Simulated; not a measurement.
# SrCo2P2: parallel and opposed starts

A self-consistent run ends on one state, which hangs on the start. Several orders of SrCo2P2 are therefore started and their energies compared.

Calculated with an electronic-structure code; PBE; plane-wave spin-polarised DFT, collinear, PAW, self-consistent single point; PAW set soft_1.

Report form: the programs' logs are mostly left out.

In doubt: warnings of the run leave room for a lower electronic state (step 3), so energies may not be the lowest and differences between runs may mislead.

## 1. The starting structure

Symmetry: I4/mmm, No. 139, tetragonal system. The conventional cell has a = 3.794 Å, b = 3.794 Å, c = 11.610 Å, α = 90.00°, β = 90.00°, γ = 90.00°. Nearest to Sr lie 8 P at 3.18 Å and 8 Co at 3.47 Å. Co has 4 P at 2.24 Å and 4 Co at 2.68 Å and 4 Sr at 3.47 Å nearest. Nearest to P lie 4 Co at 2.24 Å and 4 Sr at 3.18 Å. Farther neighbours are not listed.

## 2. Run 1 (ferro ++)

A self-consistent run from these starting moments shows which magnetic state they lead to.

All moments start parallel, the simplest order.

Contents of input.yaml:

```yaml
crystal:
  lattice:
    - [-1.897, 1.897, 5.805]
    - [1.897, -1.897, 5.805]
    - [1.897, 1.897, -5.805]
  atoms:
    - { symbol: Sr, position: [0.0, 0.0, 0.0] }
    - { symbol: Co, position: [0.75, 0.25, 0.5], spin: 2.0 }
    - { symbol: Co, position: [0.25, 0.75, 0.5], spin: 2.0 }
    - { symbol: P, position: [0.3525, 0.3525, 0.0] }
    - { symbol: P, position: [0.6475, 0.6475, 0.0] }
magnetization:
  spin_polarized: true
kpoints:
  mp_grid: { grid: [12, 12, 12] }
hamiltonian:
  xc: pbe
  pseudopotentials: { kind: paw, paw: { folder: soft_1 } }
scf:
  occupations: { method: fermi_dirac, width: 0.05 }
  lower_state_search: "off"
checkpoint:
  write: ground.run
  compress: false
  write_wavefunctions: false
  write_every: 100000
```

Started as:

```bash
dft run input.yaml --threads 4 --pin off --max-ram 8192MiB --backend cpu --events-out ev --progress --plain --runs-dir out
```

The job ended after 28 s (4 threads of Arm Neoverse V1, shared host; peak memory 0.83 GiB).

Site moment by atom:

| atom | site moment (μB) |
| --- | --- |
| Sr1 | 0.008 |
| Co2 | 0.362 |
| Co3 | 0.362 |
| P4 | 0.002 |
| P5 | 0.002 |

The run ends ferromagnetic, with moments up to 0.362 μB.

## 3. Start 2: antiferro +−

Opposed moments come next; the k mesh has the same density, so that energies compare.

Edit input.yaml of step 2 so:

```diff
@@ -8,3 +8,3 @@
     - { symbol: Co, position: [0.75, 0.25, 0.5], spin: 2.0 }
-    - { symbol: Co, position: [0.25, 0.75, 0.5], spin: 2.0 }
+    - { symbol: Co, position: [0.25, 0.75, 0.5], spin: -2.0 }
     - { symbol: P, position: [0.3525, 0.3525, 0.0] }
```

Run time: 57 s. Hardware: 4 threads; peak memory 0.87 GiB; 3.7 min of CPU time.

The site moment vanishes on all atoms.

The run ends non-magnetic by the rule used here (no moment over 0.15 μB; the largest is 0.000), 4.23 meV an atom above the first run in free energy.

## 4. Run 3 (antiferro q=(1/2,1/2,1/2) +−+−)

Wavevectors q are in fractions of the reciprocal vectors of the first cell as typed.

The cell is doubled to 10 atoms to hold this order.

input.yaml, the sections that differ from step 3:

```yaml
crystal:
  lattice:
    - [-3.794, 3.794, 11.61]
    - [0.0, 0.0, 11.61]
    - [0.0, 3.794, 0.0]
  atoms:
    - { symbol: Sr, position: [0.0, 0.0, 0.0] }
    - { symbol: Sr, position: [0.5, 0.0, 0.0] }
    - { symbol: Co, position: [0.0, 0.25, 0.5], spin: 2.0 }
    - { symbol: Co, position: [0.5, 0.25, 0.5], spin: -2.0 }
    - { symbol: Co, position: [0.5, 0.75, 0.5], spin: 2.0 }
    - { symbol: Co, position: [0.0, 0.75, 0.5], spin: -2.0 }
    - { symbol: P, position: [0.0, 0.3525, 0.0] }
    - { symbol: P, position: [0.5, 0.3525, 0.0] }
    - { symbol: P, position: [0.0, 0.6475, 0.0] }
    - { symbol: P, position: [0.5, 0.6475, 0.0] }
kpoints:
  mp_grid: { grid: [6, 12, 12] }
# magnetization, hamiltonian, scf, checkpoint: as in step 3
```

It took 41 s on 4 threads; peak memory 1.6 GiB; 2.5 min of CPU time.

Site moment by atom:

| atom | site moment (μB) |
| --- | --- |
| Sr1 | 0.000 |
| Sr2 | 0.000 |
| Co3 | 0.345 |
| Co4 | -0.345 |
| Co5 | 0.345 |
| Co6 | -0.345 |
| P7 | 0.001 |
| P8 | -0.001 |
| P9 | -0.001 |
| P10 | 0.001 |

The run ends antiferromagnetic, with moments up to 0.345 μB, 0.293 meV an atom above the first run in free energy.

## 5. Run 4 (antiferro q=(0,0,1/2) +−−+)

The cell is doubled to 10 atoms to hold this order.

This run holds the same structure in another cell (a 12.790 → 6.395 Å, b 11.610 → 6.395 Å, c 3.794 → 12.790 Å, α 90.0 → 145.5°, β 72.7 → 145.5°, γ 24.8 → 49.6°).

input.yaml, the sections that differ from step 4:

```yaml
crystal:
  lattice:
    - [-1.897, 1.897, 5.805]
    - [1.897, -1.897, 5.805]
    - [3.794, 3.794, -11.61]
  atoms:
    - { symbol: Sr, position: [0.0, 0.0, 0.0] }
    - { symbol: Sr, position: [0.0, 0.0, 0.5] }
    - { symbol: Co, position: [0.75, 0.25, 0.25], spin: 2.0 }
    - { symbol: Co, position: [0.75, 0.25, 0.75], spin: -2.0 }
    - { symbol: Co, position: [0.25, 0.75, 0.25], spin: -2.0 }
    - { symbol: Co, position: [0.25, 0.75, 0.75], spin: 2.0 }
    - { symbol: P, position: [0.3525, 0.3525, 0.0] }
    - { symbol: P, position: [0.3525, 0.3525, 0.5] }
    - { symbol: P, position: [0.6475, 0.6475, 0.0] }
    - { symbol: P, position: [0.6475, 0.6475, 0.5] }
kpoints:
  mp_grid: { grid: [12, 12, 6] }
# magnetization, hamiltonian, scf, checkpoint: as in step 4
```

The job ended after 65 s (4 threads; peak memory 2 GiB; 4.1 min of CPU time).

The run ends antiferromagnetic, with moments up to 0.303 μB, 2.57 meV an atom above the first run in free energy.

## 6. Run 5 (antiferro q=(0,1/2,0) +−+−)

The cell is doubled to 10 atoms to hold this order.

This run holds the same structure in another cell (b 6.395 → 12.790 Å, c 12.790 → 6.395 Å).

input.yaml, the sections that differ from step 5:

```yaml
crystal:
  lattice:
    - [-1.897, 1.897, 5.805]
    - [3.794, -3.794, 11.61]
    - [1.897, 1.897, -5.805]
  atoms:
    - { symbol: Sr, position: [0.0, 0.0, 0.0] }
    - { symbol: Sr, position: [0.0, 0.5, 0.0] }
    - { symbol: Co, position: [0.75, 0.125, 0.5], spin: 2.0 }
    - { symbol: Co, position: [0.75, 0.625, 0.5], spin: -2.0 }
    - { symbol: Co, position: [0.25, 0.375, 0.5], spin: 2.0 }
    - { symbol: Co, position: [0.25, 0.875, 0.5], spin: -2.0 }
    - { symbol: P, position: [0.3525, 0.17625, 0.0] }
    - { symbol: P, position: [0.3525, 0.67625, 0.0] }
    - { symbol: P, position: [0.6475, 0.32375, 0.0] }
    - { symbol: P, position: [0.6475, 0.82375, 0.0] }
kpoints:
  mp_grid: { grid: [12, 6, 12] }
# magnetization, hamiltonian, scf, checkpoint: as in step 5
```

It took 2.2 min on 4 threads; peak memory 2.8 GiB; 8.3 min of CPU time.

The run ends non-magnetic by the rule used here (no moment over 0.15 μB; the largest is 0.000), 4.23 meV an atom above the first run in free energy.

## 7. Run 6 (antiferro q=(1/2,1/2,1/2) +−−+)

The cell is doubled to 10 atoms to hold this order.

input.yaml, the sections that differ from step 6:

```yaml
crystal:
  lattice:
    - [-3.794, 3.794, 11.61]
    - [0.0, 0.0, 11.61]
    - [0.0, 3.794, 0.0]
  atoms:
    - { symbol: Sr, position: [0.0, 0.0, 0.0] }
    - { symbol: Sr, position: [0.5, 0.0, 0.0] }
    - { symbol: Co, position: [0.0, 0.25, 0.5], spin: 2.0 }
    - { symbol: Co, position: [0.5, 0.25, 0.5], spin: -2.0 }
    - { symbol: Co, position: [0.5, 0.75, 0.5], spin: -2.0 }
    - { symbol: Co, position: [0.0, 0.75, 0.5], spin: 2.0 }
    - { symbol: P, position: [0.0, 0.3525, 0.0] }
    - { symbol: P, position: [0.5, 0.3525, 0.0] }
    - { symbol: P, position: [0.0, 0.6475, 0.0] }
    - { symbol: P, position: [0.5, 0.6475, 0.0] }
kpoints:
  mp_grid: { grid: [6, 12, 12] }
# magnetization, hamiltonian, scf, checkpoint: as in step 6
```

Run time: 49 s. Hardware: 4 threads; peak memory 1.6 GiB.

The run ends non-magnetic by the rule used here (no moment over 0.15 μB; the largest is 0.000), 4.24 meV an atom above the first run in free energy.

## 8. Ranking

Lowest of the starts tried; no proof of the ground state; «order kept» is no where a typed moment turned over or fell under 0.15 μB. Ranking, by row:

| typed order | final state | order kept | energy over the lowest (meV an atom) | energy (meV a magnetic atom) | largest moment (μB) | net moment (μB a cell) | atoms |
| --- | --- | --- | --- | --- | --- | --- | --- |
| ferro ++ | ferromagnetic | yes | 0 | 0 | 0.362 | 0.745 | 5 |
| antiferro q=(1/2,1/2,1/2) +-+- | antiferromagnetic | yes | 0.293 | 0.731 | 0.345 | 0 | 10 |
| antiferro q=(0,0,1/2) +--+ | antiferromagnetic | yes | 2.571 | 6.428 | 0.303 | 0 | 10 |
| antiferro q=(0,1/2,0) +-+- | non-magnetic | no | 4.233 | 10.58 | 0 | 0 | 10 |
| antiferro +- | non-magnetic | no | 4.233 | 10.58 | 0 | 0 | 5 |
| antiferro q=(1/2,1/2,1/2) +--+ | non-magnetic | no | 4.241 | 10.6 | 0 | 0 | 10 |

## 9. What came out

```json
{
 "lowest state found": "ferromagnetic (typed ferro ++)",
 "largest site moment in that state": "0.362 μB",
 "net moment a cell in that state": "0.74 μB",
 "next state": "antiferromagnetic, 0.731 meV a magnetic atom higher"
}
```

Of the runs that finished, the ferromagnetic state from the start «ferro ++» lies lowest, with moments up to 0.362 μB, 0.73 meV a magnetic atom below the next, an antiferromagnetic state. The two lowest states lie so close that the mesh, the functional or spin–orbit coupling could swap them. 3 of 6 starts lost or turned typed moments, so their energies belong to the state reached, not the one typed. These are free energies at a smearing of 0.05 eV; extrapolated to zero width the step to the next state is 1.14 meV a magnetic atom.

Caveats: Only free energies at a smearing of 0.05 eV are compared; with states at the Fermi level the differences shift at zero width. Only 4 distinct collinear end states were compared; further patterns, canted and longer-period orders are not in the ranking. The cell is a database entry; whether it is the phase that this substance takes at low temperature was not checked, so the results belong to this structure alone. The program's own search for lower states was off in the run that this rests on.

[Logs and program files are shortened in this print: banners, set-up blocks, solver, clock and traceback lines can be left out without a mark of their own.]

[Logs are printed without paths, hosts, clocks, repeated set-up lines and the standing remarks that a program may print on its own settings, such as how far it seeks lower states.]

[Hosts, paths, dates, database ids (printed as entryN), source tags and the programs' standing remarks are cut or masked in the printed files.]

[Where a cell is said to come from a database of computed structures, the database is the Materials Project.]
